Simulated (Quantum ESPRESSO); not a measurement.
# Bands by layer and vacuum level of monolayer T-PtS2, strain -3 %

How far below the vacuum do the levels of monolayer T-PtS2, strain -3 % lie, and where along the normal do they sit? Spin–orbit coupling is left out of the bands unless a step names it.

Program: Quantum ESPRESSO 7.5. Level of theory: DFT, PBEsol, plane waves, ultrasoft GBRV pseudopotentials, scalar-relativistic. Results are calculated unless marked as measured.

## Step 1: Starting point

The cell holds 3 atoms: 2 S and 1 Pt. Cell: a = 3.437 Å, b = 3.437 Å, c = 17.288 Å, α = 90.0°, β = 90.0°, γ = 120.0°. It derives from PtS2. How the cell was made: sheets cut from a layered crystal; 1 sheet; biaxial strain (%): -3. Regions: L1, 1 atom (1 S); L2, 1 atom (1 Pt); L3, 1 atom (1 S). Vacuum lies along c.

## Step 2: Relaxing the atoms

The cut or typed positions aren't at rest, and spectra shift with geometry, so the relaxation comes first. A dispersion term is on.

Contents of relax.in:

```
&control
  calculation = 'relax'
  prefix = 'pes'
  outdir = './tmp'
  pseudo_dir = './pp'
  tprnfor = .true.
  nstep = 45
  forc_conv_thr = 0.00117
/
&system
  ibrav = 0
  nat = 3
  ntyp = 2
  ecutwfc = 40.0
  ecutrho = 200.0
  occupations = 'smearing'
  nbnd = 22
  smearing = 'fd'
  degauss = 0.00147
  vdw_corr = 'dft-d3'
  dftd3_version = 4
/
&electrons
  conv_thr = 1.8e-08
  mixing_beta = 0.3
  electron_maxstep = 120
  mixing_mode = 'local-TF'
/
&ions
/
ATOMIC_SPECIES
S 32.0600 s_pbesol_v1.4.uspp.F.UPF
Pt 195.0840 pt_pbesol_v1.4.uspp.F.UPF
CELL_PARAMETERS angstrom
 3.436904000 0.000000000 0.000000000
 -1.718452000 2.976446175 0.000000000
 0.000000000 0.000000000 17.287615200
ATOMIC_POSITIONS crystal
S 0.333333333 0.666666667 0.566163412
Pt 0.000000000 0.000000000 0.500000000
S 0.666666667 0.333333333 0.433836588
K_POINTS automatic
6 6 1 0 0 0
```

Command:

```bash
$ OMP_NUM_THREADS=1 mpirun -n 4 pw.x -nk 4 -in relax.in > relax.out
```

The program printed:

```text
Program PWSCF v.7.5 starts

     This program is part of the open-source Quantum ESPRESSO suite
     for quantum simulation of materials; please cite
         "P. Giannozzi et al., J. Phys.:Condens. Matter 21 395502 (2009);
         "P. Giannozzi et al., J. Phys.:Condens. Matter 29 465901 (2017);
         "P. Giannozzi et al., J. Chem. Phys. 152 154105 (2020);
          URL
     in publications or presentations arising from this work. More details at

     Parallel version (MPI & OpenMP), running on       4 processor cores
     Number of MPI processes:                 4
     Threads/MPI process:                     1

     MPI processes distributed on     1 nodes
     6398 MiB available memory on the printing compute node when the environment starts

     Current dimensions of program PWSCF are:
     Max number of different atomic species (ntypx) = 10
     Max number of k-points (npk) =  40000
     Max angular momentum in pseudopotentials (lmaxx) =  4
     Message from routine setup:
     using ibrav=0 with symmetry is DISCOURAGED, use correct ibrav instead

     K-points division:     npool     =       4
     Subspace diagonalization in iterative solution of the eigenvalue problem:
     a serial algorithm will be used

     G-vector sticks info
     --------------------
     sticks:   dense  smooth     PW     G-vecs:    dense   smooth      PW
     Sum         583     463    139                57141    40697    6775

     Using Slab Decomposition

     bravais-lattice index     =            0
     lattice parameter (alat)  =       6.4948  a.u.
     unit-cell volume          =    1193.4305 (a.u.)^3
     number of atoms/cell      =            3
     number of atomic types    =            2
     number of electrons       =        28.00
     number of Kohn-Sham states=           22
     kinetic-energy cutoff     =      40.0000  Ry
     charge density cutoff     =     200.0000  Ry
     scf convergence threshold =      1.8E-08
     mixing beta               =       0.3000
     number of iterations used =            8  local-TF  mixing
     energy convergence thresh.=      1.0E-04
     force convergence thresh. =      1.2E-03
     Exchange-correlation= SLA  PW   PSX  PSC
                           (   1   4  10   8   0   0   0)
     nstep                     =           45

     celldm(1)=   6.494807  celldm(2)=   0.000000  celldm(3)=   0.000000
     celldm(4)=   0.000000  celldm(5)=   0.000000  celldm(6)=   0.000000

     crystal axes: (cart. coord. in units of alat)
               a(1) = (   1.000000   0.000000   0.000000 )
               a(2) = (  -0.500000   0.866025   0.000000 )
               a(3) = (   0.000000   0.000000   5.029997 )

     reciprocal axes: (cart. coord. in units 2 pi/alat)
               b(1) = (  1.000000  0.577350 -0.000000 )
               b(2) = (  0.000000  1.154701  0.000000 )
               b(3) = (  0.000000 -0.000000  0.198807 )

     PseudoPot. # 1 for S  read from file:
     ./pp/s_pbesol_v1.4.uspp.F.UPF
     Pseudo is Ultrasoft + core correction, Zval =  6.0
     Generated by new atomic code, or converted to UPF format
     Using radial grid of  907 points,  6 beta functions with:
                l(1) =   0
                l(2) =   0
                l(3) =   1
                l(4) =   1
                l(5) =   2
                l(6) =   2
     Q(r) pseudized with  8 coefficients,  rinner =    1.300   1.300   1.300
                                                       1.300   1.300

     PseudoPot. # 2 for Pt read from file:
     ./pp/pt_pbesol_v1.4.uspp.F.UPF
     Pseudo is Ultrasoft + core correction, Zval = 16.0
     Generated by new atomic code, or converted to UPF format
     Using radial grid of  985 points,  6 beta functions with:
                l(1) =   0
                l(2) =   0
                l(3) =   1
                l(4) =   1
                l(5) =   2
                l(6) =   2
     Q(r) pseudized with  8 coefficients,  rinner =    1.300   1.300   1.300
                                                       1.300   1.300

     atomic species   valence    mass     pseudopotential
     S                 6.00    32.06000     S ( 1.00)
     Pt               16.00   195.08400     Pt( 1.00)

     12 Sym. Ops., with inversion, found

   Cartesian axes

     site n.     atom                  positions (alat units)
         1        S      tau(   1) = (  -0.0000000   0.5773503   2.8478000  )
         2        Pt     tau(   2) = (   0.0000000   0.0000000   2.5149983  )
         3        S      tau(   3) = (   0.5000000   0.2886751   2.1821965  )

     --------------------------------------------
     DFT-D3 Dispersion Correction (3-body terms):
     --------------------------------------------
       Reference C6 values for interpolation:

         atom   Coordination number   C6
         S          0.000           268.01
         S          0.995           261.99
         S          1.990           251.62
         Pt         0.000           782.29
         Pt         1.919           692.72
         Pt         6.667           673.75

       Values used:

         atom   Coordination number  R0_AB[au]  C6      C8
         S          3.674            3.128    251.62  12327.25
         Pt         6.596            3.168    673.75  70061.90
         S          3.674            3.128    251.62  12327.25

         Molecular C6 ( Ry / a.u.^6 ) =      3322.79

     number of k points=     7  Fermi-Dirac smearing, width (Ry)=  0.0015
                       cart. coord. in units 2pi/alat
        k(    1) = (   0.0000000   0.0000000   0.0000000), wk =   0.0555556
        k(    2) = (   0.0000000   0.1924501   0.0000000), wk =   0.3333333
        k(    3) = (   0.0000000   0.3849002   0.0000000), wk =   0.3333333
        k(    4) = (   0.0000000  -0.5773503   0.0000000), wk =   0.1666667
        k(    5) = (   0.1666667   0.2886751   0.0000000), wk =   0.3333333
        k(    6) = (   0.1666667   0.4811252   0.0000000), wk =   0.6666667
        k(    7) = (   0.3333333   0.5773503   0.0000000), wk =   0.1111111

     Dense  grid:    57141 G-vectors     FFT dimensions: (  30,  30, 150)

     Smooth grid:    40697 G-vectors     FFT dimensions: (  27,  27, 135)

     Estimated max dynamical RAM per process >      88.11 MB

     Estimated total dynamical RAM >     310.60 MB

     Initial potential from superposition of free atoms

     starting charge      27.4999, renormalised to      28.0000

     negative rho (up, down):  1.813E-01 0.000E+00
     Starting wfcs are   20 randomized atomic wfcs +    2 random wfcs

     total cpu time spent up to now is        0.8 secs

[...]
convergence has been achieved in  10 iterations

[...]
Forces acting on atoms (cartesian axes, Ry/au):

     atom    1 type  1   force =     0.00000000    0.00000000    0.00154120
     atom    2 type  2   force =    -0.00000000    0.00000000    0.00000000
     atom    3 type  1   force =    -0.00000000    0.00000000   -0.00154120

     Total force =     0.002180     Total SCF correction =     0.000055
     Energy error            =      1.8E-03 Ry
     Gradient error          =      1.5E-03 Ry/Bohr

     number of scf cycles    =   4
     number of bfgs steps    =   3

     energy             old  =    -258.7025663776 Ry
     energy             new  =    -258.7043373784 Ry

     CASE: energy            _new < energy            _old

     new trust radius        =       0.0050682019 bohr
     new conv_thr            =       0.0000000002 Ry

ATOMIC_POSITIONS (crystal)
S                0.3333333330        0.6666666670        0.5735315629
Pt              -0.0000000000        0.0000000000        0.5000000000
S                0.6666666670        0.3333333330        0.4264684371

     XML data file
     NEW-OLD atomic charge density approx. for the potential

[...]
per-process dynamical memory:    51.3 Mb

     Self-consistent Calculation

     iteration #  1     ecut=    40.00 Ry     beta= 0.30
[...]
Threshold (ethr) on eigenvalues was too large:
     Diagonalizing with lowered threshold

     Davidson diagonalization with overlap
     ethr =  1.02E-08,  avg # of iterations =  4.6

[...]
total cpu time spent up to now is       47.2 secs

     total energy              =    -258.70434569 Ry
     estimated scf accuracy    <       0.00000131 Ry

     iteration #  2     ecut=    40.00 Ry     beta= 0.30
     Davidson diagonalization with overlap
     ethr =  4.68E-09,  avg # of iterations =  1.0

     negative rho (up, down):  1.715E-01 0.000E+00

     total cpu time spent up to now is       48.1 secs

     total energy              =    -258.70434547 Ry
     estimated scf accuracy    <       0.00000070 Ry

     iteration #  3     ecut=    40.00 Ry     beta= 0.30
     Davidson diagonalization with overlap
     ethr =  2.49E-09,  avg # of iterations =  2.0

     negative rho (up, down):  1.715E-01 0.000E+00

     total cpu time spent up to now is       49.0 secs

     total energy              =    -258.70434555 Ry
     estimated scf accuracy    <       0.00000005 Ry

     iteration #  4     ecut=    40.00 Ry     beta= 0.30
     Davidson diagonalization with overlap
     ethr =  1.73E-10,  avg # of iterations =  2.4

     negative rho (up, down):  1.715E-01 0.000E+00

     total cpu time spent up to now is       50.0 secs

     total energy              =    -258.70434556 Ry
     estimated scf accuracy    <       0.00000001 Ry

     iteration #  5     ecut=    40.00 Ry     beta= 0.30
     Davidson diagonalization with overlap
     ethr =  3.93E-11,  avg # of iterations =  2.3

     negative rho (up, down):  1.715E-01 0.000E+00

     total cpu time spent up to now is       50.9 secs

     total energy              =    -258.70434556 Ry
     estimated scf accuracy    <          5.9E-09 Ry

     iteration #  6     ecut=    40.00 Ry     beta= 0.30
     Davidson diagonalization with overlap
     ethr =  2.11E-11,  avg # of iterations =  2.0

     negative rho (up, down):  1.715E-01 0.000E+00

     total cpu time spent up to now is       51.9 secs

     total energy              =    -258.70434556 Ry
     estimated scf accuracy    <          1.1E-09 Ry

     iteration #  7     ecut=    40.00 Ry     beta= 0.30
     Davidson diagonalization with overlap
     ethr =  4.02E-12,  avg # of iterations =  2.0

     negative rho (up, down):  1.715E-01 0.000E+00

     total cpu time spent up to now is       52.8 secs

     total energy              =    -258.70434555 Ry
     estimated scf accuracy    <          8.0E-10 Ry

     iteration #  8     ecut=    40.00 Ry     beta= 0.30
     Davidson diagonalization with overlap
     ethr =  2.84E-12,  avg # of iterations =  2.0

     negative rho (up, down):  1.715E-01 0.000E+00

     total cpu time spent up to now is       53.4 secs

     End of self-consistent calculation

          k = 0.0000 0.0000 0.0000 (  5165 PWs)   bands (ev):

[...]
4.1146   4.4199   4.9734   4.9969   6.6075   6.8418

          k = 0.0000 0.1925 0.0000 (  5125 PWs)   bands (ev):

[...]
4.7079   5.0267   5.6660   5.8132   6.7103   7.2458

          k = 0.0000 0.3849 0.0000 (  5097 PWs)   bands (ev):

[...]
4.4377   6.0528   6.2615   6.4411   7.1540   7.9215

          k = 0.0000-0.5774 0.0000 (  5054 PWs)   bands (ev):

   -54.2749 -54.2504 -54.2279 -13.9738 -13.4239  -8.1437  -6.6086  -5.7793
    -5.4738  -3.5726  -3.4921  -3.2032  -2.9790  -2.9606   1.8383   1.8494
     4.1865   5.2212   6.9804   7.8943   8.3847   8.5840

          k = 0.1667 0.2887 0.0000 (  5105 PWs)   bands (ev):

   -54.2611 -54.2489 -54.2296 -14.6769 -13.5511  -6.9810  -6.8148  -6.1677
    -5.4466  -5.3178  -3.4700  -2.2123  -1.7239  -1.3342   0.7472   1.0986
     5.6187   5.7750   6.0448   6.6812   7.3332   7.7456

          k = 0.1667 0.4811 0.0000 (  5087 PWs)   bands (ev):

   -54.2708 -54.2546 -54.2279 -13.8884 -13.5493  -7.5953  -6.7915  -5.9293
    -5.2802  -5.0237  -3.4918  -3.3300  -2.6562  -1.7435   0.8374   1.6190
     5.0491   6.4815   7.1453   7.5781   8.1398   8.5941

          k = 0.3333 0.5774 0.0000 (  5094 PWs)   bands (ev):

   -54.2653 -54.2653 -54.2274 -13.5669 -13.5669  -6.9659  -6.8847  -6.8847
    -4.9785  -4.9785  -3.9006  -3.8615  -1.9739  -1.9739   0.9098   0.9098
     5.5657   7.5832   7.5832   8.2374   8.5814   9.1715

     the Fermi energy is    -0.6045 ev

!    total energy              =    -258.70434555 Ry
     estimated scf accuracy    <          9.2E-11 Ry
     smearing contrib. (-TS)   =      -0.00000000 Ry
     internal energy E=F+TS    =    -258.70434555 Ry

     The total energy is F=E-TS. E is the sum of the following terms:
     one-electron contribution =   -1003.21354885 Ry
     hartree contribution      =     505.07019270 Ry
     xc contribution           =     -73.40064164 Ry
     ewald contribution        =     312.88646094 Ry
     DFT-D3 Dispersion         =      -0.04680871 Ry

     convergence has been achieved in   8 iterations

     negative rho (up, down):  1.715E-01 0.000E+00

     Forces acting on atoms (cartesian axes, Ry/au):

     atom    1 type  1   force =     0.00000000    0.00000000    0.00006484
     atom    2 type  2   force =     0.00000000    0.00000000    0.00000000
     atom    3 type  1   force =     0.00000000    0.00000000   -0.00006484

     Total force =     0.000092     Total SCF correction =     0.000014
     SCF correction compared to forces is large: reduce conv_thr to get better values
     Energy error            =      8.2E-06 Ry
     Gradient error          =      6.5E-05 Ry/Bohr

     bfgs converged in   5 scf cycles and   4 bfgs steps
     (criteria: energy <  1.0E-04 Ry, force <  1.2E-03 Ry/Bohr)

     End of BFGS Geometry Optimization

     Final energy             =    -258.7043455529 Ry

     File ./tmp/pes.bfgs deleted, as requested
Begin final coordinates

ATOMIC_POSITIONS (crystal)
S                0.3333333330        0.6666666670        0.5735315629
Pt              -0.0000000000        0.0000000000        0.5000000000
S                0.6666666670        0.3333333330        0.4264684371
End final coordinates

     XML data file, charge density, pseudopotentials, collected wavefunctions

     Called by init_run:

     Called by electrons:

     Called by c_bands:

     Called by *egterg:

     Called by h_psi:
                                        0.00s GPU  (     426 calls)

     General routines

     Parallel routines

=------------------------------------------------------------------------------=
   JOB DONE.
=------------------------------------------------------------------------------=
```

It took 54 s on 4 MPI ranks of Arm Neoverse V1, shared host.

Step by step:

| step | energy less that of the first step (eV) | largest force (eV/Å) |
| --- | --- | --- |
| 1 | 0.0000 | 2.0054 |
| 2 | -0.1370 | 1.3195 |
| 3 | -0.2239 | 0.6014 |
| 4 | -0.2480 | 0.0396 |
| 5 | -0.2481 | 0.0017 |

The atoms that moved most (Å):

| atom | dx | dy | dz | length |
| --- | --- | --- | --- | --- |
| S1 | 0.000 | 0.000 | 0.127 | 0.127 |
| S3 | 0.000 | 0.000 | -0.127 | 0.127 |

The relaxed structure:

```cif
data_structure
_symmetry_space_group_name_H-M 'P 1'
_symmetry_Int_Tables_number 1
_cell_length_a 3.4369
_cell_length_b 3.4369
_cell_length_c 17.2876
_cell_angle_alpha 90.000
_cell_angle_beta 90.000
_cell_angle_gamma 120.000
_cell_volume 176.85
loop_
_atom_site_label
_atom_site_type_symbol
_atom_site_fract_x
_atom_site_fract_y
_atom_site_fract_z
_atom_site_occupancy
S1 S 0.33333 0.66667 0.57353 1
Pt2 Pt 0.00000 0.00000 0.50000 1
S3 S 0.66667 0.33333 0.42647 1
```

A gap read on the k-mesh alone can miss the band edges.

This step gave:

```yaml
free_energy: -3519.8519 eV
fermi_energy: -0.6045 eV
gap_on_the_k_mesh: 2.058 eV
```

The relaxation ends 83 meV an atom lower, with a largest force of 0.0017 eV/Å.

[end of part 1 of 4]

[Logs are printed without paths, hosts, clocks, repeated set-up lines and the standing remarks that a program may print on its own settings, such as how far it seeks lower states.]

[Hosts, paths, dates, database ids (printed as entryN), source tags and the programs' standing remarks are cut or masked in the printed files.]

[Maps of the electrostatic potential energy from the unnamed code leave out the sawtooth potential of an applied field or a dipole correction, so their vacuum need not be flat; work functions include it.]
